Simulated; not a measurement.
**LiGdO2: which magnetic order is lowest**

Does LiGdO2 prefer parallel or opposed moments?

Main program and level: unnamed code; PBEsol with U = 7.8 eV on Gd f; plane-wave spin-polarised DFT, collinear, default PAW files, self-consistent single point.

This is a report of a sequence of runs, with most program output left out.

In doubt: couplings from runs with rigid moments are approximate, which bears on exchange couplings and what follows from them.

## Step 1: Starting point

It takes space group I4_1/amd (No. 141, tetragonal). The conventional cell has a = 4.524 Å, b = 4.524 Å, c = 10.625 Å, α = 90.00°, β = 90.00°, γ = 90.00°. Nearest to Li lie 4 O at 2.28 Å. Nearest to Gd lie 6 O at 2.28 to 2.37 Å. Nearest to O lie 3 Gd at 2.28 to 2.37 Å and 2 Li at 2.28 Å. Farther neighbours and most contacts between anions are not listed.

## Step 2: Start 1: ferro ++

The first start has every moment pointing the same way.

input.yaml

```yaml
crystal:
  lattice:
    - [-2.261999, 2.261999, 5.312363]
    - [2.261999, -2.261999, 5.312363]
    - [2.261999, 2.261999, -5.312363]
  atoms:
    - { symbol: Li, position: [0.5, 0.5, 0.0] }
    - { symbol: Li, position: [0.25, 0.75, 0.5] }
    - { symbol: Gd, position: [0.0, 0.0, 0.0], spin: 7.0 }
    - { symbol: Gd, position: [0.75, 0.25, 0.5], spin: 7.0 }
    - { symbol: O, position: [0.777347, 0.777347, 0.0] }
    - { symbol: O, position: [0.222653, 0.222653, 0.0] }
    - { symbol: O, position: [0.972653, 0.472653, 0.5] }
    - { symbol: O, position: [0.527347, 0.027347, 0.5] }
magnetization:
  spin_polarized: true
kpoints:
  mp_grid: { grid: [8, 8, 8] }
hamiltonian:
  xc: pbesol
  hubbard:
    sites: [{ species: Gd, l: f, u_eff: 7.8 }]
    projectors: ortho-atomic
scf:
  occupations: { method: fermi_dirac, width: 0.02 }
  lower_state_search: "off"
checkpoint:
  write: ground.run
  compress: false
  write_wavefunctions: false
  write_every: 100000
```

Command:

```sh
dft run input.yaml --threads 4 --pin off --max-ram 8192MiB --backend cpu --events-out ev --progress --plain --runs-dir out
```

The job ended after 19 s (4 threads of Arm Neoverse V1, shared host; peak memory 0.87 GiB; 68 s of CPU time).

Site moment by atom:

```csv
atom,site moment (μB)
Li1,0.00
Li2,0.00
Gd3,6.85
Gd4,6.85
O5,-0.03
O6,-0.03
O7,-0.03
O8,-0.03
```

The run ends ferromagnetic, with moments up to 6.85 μB.

## Step 3: Run 2 (antiferro +−)

Opposed moments come next; the k mesh has the same density, so that energies compare.

input.yaml: that of step 2 with these lines changed.

```diff
@@ -9,3 +9,3 @@
     - { symbol: Gd, position: [0.0, 0.0, 0.0], spin: 7.0 }
-    - { symbol: Gd, position: [0.75, 0.25, 0.5], spin: 7.0 }
+    - { symbol: Gd, position: [0.75, 0.25, 0.5], spin: -7.0 }
     - { symbol: O, position: [0.777347, 0.777347, 0.0] }
@@ -31 +31,6 @@
   write_every: 100000
+output:
+  write_density: true
+  write_potential: true
+  elf: true
+  volumetric_format: npy
```

Elapsed: 32 s, on 4 threads; peak memory 0.86 GiB; 2.1 min of CPU time.

Site moment by atom:

```csv
atom,site moment (μB)
Li1,0.00
Li2,0.00
Gd3,6.85
Gd4,-6.85
O5,0.01
O6,0.01
O7,-0.01
O8,-0.01
```

The run ends antiferromagnetic, with moments up to 6.85 μB, 0.236 meV an atom below the first run in free energy.

Spin density in the ac plane of the conventional cell at fractional y = 0.000, with atoms of Li and Gd and O within 0.2 Å of it.

Values in e/Å³, 24 rows by 14 columns, each cell a mean:
```
  9   4   1   0   0   0   0   0   0   0   0   0   2   7
  1   0   0   0   0   0   0   0   0   0   0   0   0   1
  0   0   0   0   0   0   0   0   0   0   0   0   0   0
  0   0   0   0   0   0   0   0   0   0   0   0   0   0
  0   0   0   0   0  -1  -2  -3  -1   0   0   0   0   0
  0   0   0   0   0  -3 -10 -12  -6  -1   0   0   0   0
  0   0   0   0   0  -2  -7  -9  -4  -1   0   0   0   0
  0   0   0   0   0   0  -1  -1   0   0   0   0   0   0
  0   0   0   0   0   0   0   0   0   0   0   0   0   0
  0   0   0   0   0   0   0   0   0   0   0   0   0   0
  0   0   0   0   0   0   0   0   0   0   0   0   0   0
  0   0   0   0   0   0   0   0   0   0   0   0   0   0
  0   0   0   0   0   0   0   0   0   0   0   0   0   0
  0   0   0   0   0   0   0   0   0   0   0   0   0   0
  0   0   0   0   0   0   0   0   0   0   0   0   0   0
  0   0   0   0   0   0   0   0   0   0   0   0   0   0
  0   0   0   0   0   0   0   0   0   0   0   0   0   0
  0   0   0   0   0   0   0   0   0   0   0   0   0   0
  0   0   0   0   0   0   0   0   0   0   0   0   0   0
  0   0   0   0   0   0   0   0   0   0   0   0   0   0
  0   0   0   0   0   0   0   0   0   0   0   0   0   0
  0   0   0   0   0   0   0   0   0   0   0   0   0   0
  3   1   0   0   0   0   0   0   0   0   0   0   1   2
 12   6   1   0   0   0   0   0   0   0   0   0   3  10
```
Columns run along a (4.5 Å), rows up along c (10.6 Å), edges of the conventional cell, whose origin can differ from the input's. Atoms in or near the plane, at fractional coordinates: Li at (0.00, 0.50), Li at (0.50, 0.25), Gd at (0.00, 0.00), Gd at (0.50, 0.75), O at (0.00, 0.78), O at (0.00, 0.22), O at (0.50, 0.97), O at (0.50, 0.53).

Valence density in the ac plane of the conventional cell at fractional y = 0.000, with atoms of Li and Gd and O within 0.2 Å of it. It is the smooth field of the valence electrons, not physical close to the nuclei.

Ten even steps from '0' (0 e/Å³) to '9' (12 e/Å³), each cell a mean:
```
85100145300037
21000022100002
00000000000000
10000000000000
42000134200013
53001489620014
10000378510001
00000022100000
00000000000000
00000001000000
00000134200000
51000145300003
30000011000002
00000000000000
00000000000000
00000000000000
00000000000000
31000035100002
53000023000014
21000000000002
00000000000000
00000000000000
42000000000013
96200123100148
```
Columns run along a (4.5 Å), rows up along c (10.6 Å), edges of the conventional cell, whose origin can differ from the input's. Atoms in or near the plane, at fractional coordinates: Li at (0.00, 0.50), Li at (0.50, 0.25), Gd at (0.00, 0.00), Gd at (0.50, 0.75), O at (0.00, 0.78), O at (0.00, 0.22), O at (0.50, 0.97), O at (0.50, 0.53).

ELF in the ac plane of the conventional cell at fractional y = 0.000, with atoms of Li and Gd and O within 0.2 Å of it. It is the smooth field of the valence electrons, not physical close to the nuclei.

Values in units of 1e-1, 24 rows by 14 columns, each cell a mean:
```
6.0 7.9 7.0 2.5 4.6 8.1 5.9 4.2 7.5 7.2 2.3 4.8 8.0 7.1
7.1 6.3 3.8 1.3 4.4 7.7 7.6 7.2 7.8 6.6 2.1 2.1 5.3 6.9
2.8 2.4 1.4 0.8 2.0 3.9 4.6 4.7 4.4 3.1 1.2 0.9 1.9 2.7
6.8 6.4 4.7 1.5 1.0 2.6 3.9 4.1 3.3 1.6 0.9 3.1 5.8 6.6
6.0 7.9 7.1 2.3 3.1 6.8 7.7 7.8 7.6 5.3 1.7 4.7 8.0 6.9
4.8 7.6 6.9 2.2 5.4 8.2 5.8 3.9 7.7 7.6 2.9 4.2 8.1 6.3
7.9 7.8 5.1 1.6 5.4 8.2 7.2 6.0 8.0 7.4 2.8 2.6 7.1 8.0
6.3 5.3 2.5 0.8 2.7 5.7 6.9 7.1 6.5 4.4 1.3 1.1 4.0 6.0
2.4 1.7 0.8 0.5 1.0 2.0 2.7 2.8 2.5 1.5 0.7 0.5 1.1 2.1
0.3 0.3 0.6 2.3 4.4 5.9 6.6 6.8 6.3 5.2 3.4 1.2 0.3 0.3
4.3 1.5 0.5 3.9 6.9 7.9 6.7 6.0 7.7 7.7 5.8 1.7 0.6 3.4
9.9 6.7 0.4 3.4 7.3 8.0 6.2 4.8 7.4 7.9 5.9 1.0 2.7 9.2
8.9 5.5 0.4 2.3 6.0 7.6 7.9 7.9 7.8 7.0 4.5 0.7 1.8 8.1
1.7 0.6 0.2 1.1 3.3 5.1 6.1 6.3 5.7 4.3 2.2 0.5 0.2 1.2
0.6 0.5 0.4 0.4 0.8 1.6 2.3 2.4 2.0 1.2 0.6 0.4 0.5 0.6
4.0 3.4 2.1 0.9 0.3 0.2 0.3 0.3 0.2 0.2 0.6 1.5 2.8 3.8
7.3 6.8 5.5 3.1 0.5 0.7 3.6 4.3 1.7 0.2 1.6 4.5 6.3 7.1
7.2 8.0 7.5 5.2 0.7 2.8 9.3 9.9 6.9 0.4 2.7 6.7 7.9 7.6
4.1 7.3 7.9 6.1 1.3 1.6 7.9 8.9 5.1 0.5 3.7 7.3 8.0 5.7
7.2 7.7 7.1 5.2 1.8 0.2 1.1 1.7 0.6 0.6 3.5 6.3 7.6 7.5
4.7 4.4 3.4 2.1 0.9 0.5 0.6 0.6 0.5 0.5 1.4 2.8 3.9 4.6
4.1 3.4 1.9 0.7 0.7 2.1 3.6 4.0 2.9 1.1 0.5 1.2 2.8 4.0
7.8 7.7 6.0 1.9 1.7 5.4 7.1 7.3 6.6 3.4 1.0 4.0 7.2 7.8
4.0 7.8 7.8 3.0 3.3 7.6 7.6 7.3 8.0 6.0 1.8 5.8 8.3 5.8
```
Columns run along a (4.5 Å), rows up along c (10.6 Å), edges of the conventional cell, whose origin can differ from the input's. Atoms in or near the plane, at fractional coordinates: Li at (0.00, 0.50), Li at (0.50, 0.25), Gd at (0.00, 0.00), Gd at (0.50, 0.75), O at (0.00, 0.78), O at (0.00, 0.22), O at (0.50, 0.97), O at (0.50, 0.53).

## Step 4: Order 3, typed as antiferro q=(0,1/2,0) +−−+

Wavevectors q are in fractions of the reciprocal vectors of the first cell as typed.

The cell is doubled to 16 atoms to hold this order.

input.yaml, the sections that differ from step 3:

```yaml
crystal:
  lattice:
    - [-2.261999, 2.261999, 5.312363]
    - [4.523998, -4.523998, 10.624726]
    - [2.261999, 2.261999, -5.312363]
  atoms:
    - { symbol: Li, position: [0.5, 0.25, 0.0] }
    - { symbol: Li, position: [0.5, 0.75, 0.0] }
    - { symbol: Li, position: [0.25, 0.375, 0.5] }
    - { symbol: Li, position: [0.25, 0.875, 0.5] }
    - { symbol: Gd, position: [0.0, 0.0, 0.0], spin: 7.0 }
    - { symbol: Gd, position: [0.0, 0.5, 0.0], spin: -7.0 }
    - { symbol: Gd, position: [0.75, 0.125, 0.5], spin: -7.0 }
    - { symbol: Gd, position: [0.75, 0.625, 0.5], spin: 7.0 }
    - { symbol: O, position: [0.777347, 0.3886735, 0.0] }
    - { symbol: O, position: [0.777347, 0.8886735, 0.0] }
    - { symbol: O, position: [0.222653, 0.1113265, 0.0] }
    - { symbol: O, position: [0.222653, 0.6113265, 0.0] }
    - { symbol: O, position: [0.972653, 0.2363265, 0.5] }
    - { symbol: O, position: [0.972653, 0.7363265, 0.5] }
    - { symbol: O, position: [0.527347, 0.0136735, 0.5] }
    - { symbol: O, position: [0.527347, 0.5136735, 0.5] }
kpoints:
  mp_grid: { grid: [8, 4, 8] }
# magnetization, hamiltonian, scf, checkpoint: as in step 3
# output: removed
```

It took 50 s on 4 threads; peak memory 2.7 GiB; 3.2 min of CPU time.

Site moment by atom:

```csv
atom,site moment (μB)
Li1,0.00
Li2,0.00
Li3,0.00
Li4,0.00
Gd5,6.85
Gd6,-6.85
Gd7,-6.85
Gd8,6.85
O9,0.01
O10,-0.01
O11,0.01
O12,-0.01
O13,0.01
O14,-0.01
O15,-0.01
O16,0.01
```

The run ends antiferromagnetic, with moments up to 6.85 μB, 0.285 meV an atom below the first run in free energy.

## Step 5: Start 4: antiferro q=(0,0,1/2) +−+−

The density is converged from the given moments; the state reached depends on that start.

The cell is doubled to 16 atoms to hold this order.

This run holds the same structure in another cell (b 12.402 → 6.201 Å, c 6.201 → 12.402 Å).

input.yaml, the sections that differ from step 4:

```yaml
crystal:
  lattice:
    - [-2.261999, 2.261999, 5.312363]
    - [2.261999, -2.261999, 5.312363]
    - [4.523998, 4.523998, -10.624726]
  atoms:
    - { symbol: Li, position: [0.5, 0.5, 0.0] }
    - { symbol: Li, position: [0.5, 0.5, 0.5] }
    - { symbol: Li, position: [0.25, 0.75, 0.25] }
    - { symbol: Li, position: [0.25, 0.75, 0.75] }
    - { symbol: Gd, position: [0.0, 0.0, 0.0], spin: 7.0 }
    - { symbol: Gd, position: [0.0, 0.0, 0.5], spin: -7.0 }
    - { symbol: Gd, position: [0.75, 0.25, 0.25], spin: 7.0 }
    - { symbol: Gd, position: [0.75, 0.25, 0.75], spin: -7.0 }
    - { symbol: O, position: [0.777347, 0.777347, 0.0] }
    - { symbol: O, position: [0.777347, 0.777347, 0.5] }
    - { symbol: O, position: [0.222653, 0.222653, 0.0] }
    - { symbol: O, position: [0.222653, 0.222653, 0.5] }
    - { symbol: O, position: [0.972653, 0.472653, 0.25] }
    - { symbol: O, position: [0.972653, 0.472653, 0.75] }
    - { symbol: O, position: [0.527347, 0.027347, 0.25] }
    - { symbol: O, position: [0.527347, 0.027347, 0.75] }
kpoints:
  mp_grid: { grid: [8, 8, 4] }
# magnetization, hamiltonian, scf, checkpoint: as in step 4
```

Elapsed: 56 s, on 4 threads; peak memory 2.9 GiB; 3.6 min of CPU time.

The run ends antiferromagnetic, with moments up to 6.85 μB, 0.332 meV an atom below the first run in free energy.

## Step 6: Energies of the orders

Lowest of the starts tried; no proof of the ground state. Ranking, by row:

```csv
typed order,final state,order kept,energy over the lowest (meV an atom),energy (meV a magnetic atom),largest moment (μB),net moment (μB a cell),atoms
"antiferro q=(0,0,1/2) +-+-",antiferromagnetic,yes,0,0,6.849,0,16
"antiferro q=(0,1/2,0) +--+",antiferromagnetic,yes,0.047,0.187,6.847,0,16
antiferro +-,antiferromagnetic,yes,0.097,0.387,6.846,0,8
ferro ++,ferromagnetic,yes,0.332,1.329,6.847,14,8
```

## Step 7: Against a Heisenberg model

Couplings from a run on the lowest state (rigid moments), the nearest shells, then any above a tenth of the largest J:

```csv
pair,distance (Å),mean J (meV),range within the shell (meV)
Gd–Gd,3.49,-0.203,0.0064
Gd–Gd,4.52,-0.110,0
Gd–Gd,5.71,0.00177,0
Gd–Gd,6.20,-2.2e-4,0
Gd–Gd,6.40,8.9e-4,0
Gd–Gd,7.29,-3.8e-4,0
Gd–Gd,8.28,-1.1e-4,0
Gd–Gd,8.58,1.0e-5,0
```

With E = −Σ J e·e over ordered pairs, summed pair by pair out to 10.62 Å, the orders cost (meV a magnetic atom):

```csv
typed order,self-consistent,from the couplings
"antiferro q=(0,0,1/2) +-+-",0.0,0.0
"antiferro q=(0,1/2,0) +--+",0.2,0.1
antiferro +-,0.4,0.1
ferro ++,1.3,1.7
```

## Step 8: Summary of results

```
lowest state found                : antiferromagnetic (typed antiferro q=(0,0,1/2) +−+−)
largest site moment in that state : 6.85 μB
net moment a cell in that state   : 0 μB
next state                        : antiferromagnetic, 0.187 meV a magnetic atom higher
```

In words: Of the runs that finished, the antiferromagnetic state from the start «antiferro q=(0,0,1/2) +−+−» lies lowest, with moments up to 6.85 μB, 0.19 meV a magnetic atom below the next, another antiferromagnetic state. The two lowest states lie so close that the mesh, the functional or spin–orbit coupling could swap them. The moments on Gd change by no more than 1 % between the orders, so they keep their size. A coupling run on the lowest state with moments reads a negative rotation (-0.71 meV a cell at q = (0.00, 0.00, 0.40) of its cell, a point of a coarse mesh), so another order, collinear or not, may lie lower; for orders in the ranking the self-consistent energies outweigh this reading. The couplings rank the orders as the self-consistent runs do; the largest miss is 0.366 meV, on an order at 1.33 meV.

Caveats: Only 4 distinct end states were reached, which is no proof of the ground state: further patterns and wavevectors are not in the ranking. The cell is a computed entry of a database, at its computed volume; whether it is the phase that this substance takes at low temperature was not checked, so the results belong to this structure alone. The program's own search for lower states was off in the run that this rests on. The 4f shell is half filled, so it carries no orbital moment to first order.

[Logs and program files are shortened in this print: banners, set-up blocks, solver, clock and traceback lines can be left out without a mark of their own.]

[Logs are printed without paths, hosts, clocks, repeated set-up lines and the standing remarks that a program may print on its own settings, such as how far it seeks lower states.]

[Hosts, paths, dates, database ids (printed as entryN), source tags and the programs' standing remarks are cut or masked in the printed files.]

[Where a cell is said to come from a database of computed structures, the database is the Materials Project.]
